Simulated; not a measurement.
# N_C in C (Fd-3m), charge −1, part 2 of 2

Aim: the structure, spin and electronic states of N_C in C (Fd-3m) with charge −1. The model is a cell of 216 host atoms with 1 C taken out and 1 N put in.

Plane-wave PAW DFT, PBEsol and HSE06; relaxation and single points of a defect supercell at fixed charge in a uniform background.

So far. Step 3 (Single point on the relaxed structure): Under PBEsol at the first k-point of a 2×2×2 shifted mesh, the highest filled state is spread over 6 of 216 atoms, and the lowest empty one, 1.09 eV above it, is spread over 207 of 216 atoms.

### Step 5. Single point on the relaxed structure

Level of this step: plane-wave PAW DFT, HSE06; single point of a supercell at fixed charge in a uniform background; PAW set soft_1.

This run also reports how far each state near the gap is spread.

The input, qm1.hyb/input.yaml:

```yaml
crystal:
  checkpoint: "../qm1.hrelax.run"
  host: checkpoint
total_charge: -1
basis:
  ecutwfc: 420
  xc_grid: 2
hamiltonian:
  xc: hse06
  pseudopotentials: { kind: paw, paw: { folder: soft_1 } }
kpoints:
  mp_grid: { grid: [1, 1, 1] }
scf:
  occupations: { method: fixed }
  max_iter: 80
output:
  forces: true
  charged_corrections:
    epsilon: 5.86
    static_epsilon: 5.86
    defect_position: [0.416667, 0.416667, 0.416667]
  eigenvalues: true
  eigenstates: { localisation: true }
checkpoint:
  read: "../qm1.hrelax.run"
  write: "../qm1.hyb.run"
  compress: false
  write_wavefunctions: false
  write_every: 100000
```

Launch:

```console
> dft run input.yaml --threads 32 --pin off --max-ram 84787MiB --backend cuda --events-out ev --progress --plain --runs-dir out --max-vram 78GiB
```

Numbers of over 12 decimals in the logs are rounded to 6 here.

Output:

```text
[...]
Warning: at least one further symmetry operation maps every atom of the structure, as the run holds it, onto an atom to within 1.65e-5 (fractional), and is not used: to satisfy it, and what else the atoms miss by up to 2.00e-5, twice [...]
[...]
GPU FFT provider: cuFFT
GPU libraries: cuBLAS 13.8.1, cuFFT 12.4.0, cuSOLVER 12.3.2
[...]
Crystal: 216 atoms, lattice volume = 1203.237 Å³
Basis set: ecut = 420 eV, 23583 PW (Γ), exchange–correlation on 144×144×144 points (8 copies of the dense FFT grid, shifted against one another)
Bands: 649, of which v1, the nominal top of the filled ones, is band 433 counted from 1 (432 counted from 0)
Symmetry: 2 space group operations
[...]
k-points: 1
[...]
Stability of the state it starts from, as read at its close in the unpolarized treatment: not read, because the functional holds exact exchange (a hybrid, or Hartree-Fock), whose exchange loop this test does not read (fock_operator)
[...]
SCF 1 converged in 2 iterations: F = -54301.064086 eV  dr2 = 9.07e-9
  Residual-converged pass: ⟨swp⟩=2.0  Hψ=784  notcnv=0  max |occ|·‖R‖ = 6.2e-6 eV (tolerance 6.7e-6 eV)  dr2=9.07e-9  dr2_onsite=1.62e-10  max |Δocc| = 0.0e0
[...]
hybrid outer 1: dexx = +6.421e-10 eV, tail = 1.86e-8 eV
[...]
SCF 2 converged in 3 iterations: F = -54301.064086 eV  dr2 = 2.37e-10
[...]
Free energy (F): -54301.064086 eV
[...]
Internal energy: -54301.064086 eV  (E = F + TS)
E sigma→0 (E₀):  -54301.064086 eV
Fermi energy:    16.626241 eV
[...]
--- Forces (eV/Å), atoms counted from 1 ---
  atom   1  C      0.00020649    -0.00026635    -0.00026635
  atom   2  C     -0.00018674    -0.00036527    -0.00036527
  [... 4 atoms left out ...]
  [... 210 more lines of this table ...]
  max |Σ_I F_I| component: 3.88e-6 eV/Å
--- Charged-cell corrections in eV (Makov–Payne, q = -1.000 e, ε = 5.860) ---
[...]
E_corr1          = +0.327752  (monopole, q²α_M/2εL)
[...]
--- Band table (eV) ---
[...]
```

Wall time 7.9 s (1 × NVIDIA GB200 with 32 threads of Arm Neoverse V2, shared host); peak memory 2.5 GiB.

Under HSE06 at the zone centre alone, the highest filled state is spread over 5 of 216 atoms, and the lowest empty one, 1.75 eV above it, is spread over 200 of 216 atoms.

### Step 6. Single point

The energy is taken again at one point at (¼, ¼, ¼), on the same structure.

The sampling is now one point at (¼, ¼, ¼).

qm1.hybq/input.yaml, as its differences from qm1.hyb/input.yaml of step 5:

```diff
@@ -11,3 +11,3 @@
 kpoints:
-  mp_grid: { grid: [1, 1, 1] }
+  mp_grid: { grid: [1, 1, 1], shift: [0.25, 0.25, 0.25] }
 scf:
@@ -22,6 +22,5 @@
   eigenvalues: true
-  eigenstates: { localisation: true }
 checkpoint:
   read: "../qm1.hrelax.run"
-  write: "../qm1.hyb.run"
+  write: "../qm1.hybq.run"
   compress: false
```

Output:

```text
[...]
Warning: kpoints.mp_grid.shift: disabling space-group detection — at a shift other than 0 and half a step a hybrid functional's run that is held to the crystal's symmetry can end above its lowest state, and by default nothing tells of it, so the full k-mesh [...]
[...]
Crystal: 216 atoms, lattice volume = 1203.237 Å³
Basis set: ecut = 420 eV, 23583 PW (Γ), exchange–correlation on 144×144×144 points (8 copies of the dense FFT grid, shifted against one another)
Bands: 649, of which v1, the nominal top of the filled ones, is band 433 counted from 1 (432 counted from 0)
Symmetry: 1 space group operations
k-points: 1
[...]
SCF iter   2: F=—  HF=-54285.665840 eV  |Δ(HF+E_count)|=   1.47e-1  Δρ=4.69e-3  dr2=1.41e-1  Hψ=1572
[...]
SCF iter   7: F=-54285.629175 eV  HF=-54285.629198 eV  |Δ(HF+E_count)|=   5.86e-5  Δρ=2.73e-5  dr2=2.50e-5  Hψ=1644
[...]
SCF iter   5: F=-54302.479110 eV  HF=-54302.479110 eV  |Δ(HF+E_count)|=   2.48e-7  Δρ=8.06e-7  dr2=2.33e-8  Hψ=1624
SCF 3 converged in 5 iterations: F = -54302.479110 eV  dr2 = 2.33e-8
[...]
the search or the solves at the SCF's close seem to have found levels that the self-consistency loop had missed (the run counts 1). By its estimate they hold under 1e-12 electrons; where the run keeps them, the occupations were computed again with them
[...]
Free energy (F): -54302.479110 eV
[...]
Internal energy: -54302.479110 eV  (E = F + TS)
E sigma→0 (E₀):  -54302.479110 eV
Fermi energy:    16.811312 eV
[...]
--- Forces (eV/Å), atoms counted from 1 ---
  atom   1  C     -0.00414441    -0.00815363    -0.00813740
  atom   2  C     -0.00752620    -0.00792301    -0.00793731
  [... 4 atoms left out ...]
  [... 210 more lines of this table ...]
  max |Σ_I F_I| component: 2.20e-4 eV/Å
--- Charged-cell corrections in eV (Makov–Payne, q = -1.000 e, ε = 5.860) ---
[...]
E_corr1          = +0.327752  (monopole, q²α_M/2εL)
[...]
--- Band table (eV) ---
[...]
```

The job ended after 16 s (1 × NVIDIA GB200 with 32 threads; peak memory 4.7 GiB; 88 s of CPU time).

Under HSE06 at one point at (¼, ¼, ¼) the largest force component on this structure is 0.34 eV/Å, so it isn't at rest in these settings. Filled and empty levels lie 2.03 eV apart.

From the caveats of place-levels on the HSE06 run of this state at one point at (¼, ¼, ¼), each cut to its opening words:

- charge −1: how wide its charge is, is not read beside other atoms or cores, and a band state would take no correction

### Step 7. Summary of results

- charge: −1
- total moment: none, the run has no spin polarisation
- energy gained in the first finished relaxation of this state as set up: 13.20 eV, from the randomly displaced start
- largest displacement from the ideal sites (HSE06): 0.35 Å, counted against the far atoms
- neighbours of N109 (HSE06): C 1.43, C 1.43, C 1.43, C 2.17, C 2.28, C 2.28, C 2.28 Å
- correction by place-levels, image charge and alignment (HSE06): 0.32 eV
- move of N109 off its site: 0.35 Å
- highest filled state at the first k-point (PBEsol, 2×2×2 shifted mesh): spread over 6 of 216 atoms
- lowest empty state at the first k-point (PBEsol, 2×2×2 shifted mesh): 1.09 eV above it, spread over 207 of 216 atoms
- highest filled state at the first k-point (HSE06, zone centre alone): spread over 5 of 216 atoms
- lowest empty state at the first k-point (HSE06, zone centre alone): 1.75 eV above it, spread over 200 of 216 atoms

At charge −1 the cell relaxes by 13.20 eV from its start (a figure that depends in part on that start) in its first finished relaxation; after the last one (HSE06) atoms stand up to 0.35 Å from the ideal sites; at the first k-point (PBEsol, 2×2×2 shifted mesh) the highest filled state is spread over 6 of 216 atoms and the lowest empty one lies 1.09 eV above it. place-levels (HSE06) holds charge −1 at 0 μB, and puts (0/−1) at 4.61 eV above the valence top, with a gap of 5.32 eV. The energy fell by 13.201 eV from the randomly displaced start; against the sites as typed, N109 ends farthest off, by 0.33 Å, once the mean shift is taken out. Under PBEsol at a 2×2×2 shifted mesh the largest force component on this structure is 0.14 eV/Å, so it isn't at rest in these settings. Under HSE06, first to last step the energy falls by 0.005 eV; the largest move, 0.013 Å, is that of N109. Limits (HSE06 results): no wide search over starts, one cell size, no temperature.

[Logs are printed without paths, hosts, clocks, repeated set-up lines and the standing remarks that a program may print on its own settings, such as how far it seeks lower states.]

[Hosts, paths, dates, database ids (printed as entryN), source tags and the programs' standing remarks are cut or masked in the printed files.]

[A defect's name tells the site on which it was built; relaxed atoms can leave that site.]

[For some hosts the program warned that the k-mesh of the response run may be too coarse for force constants and the static dielectric constant; such warnings are not shown here.]
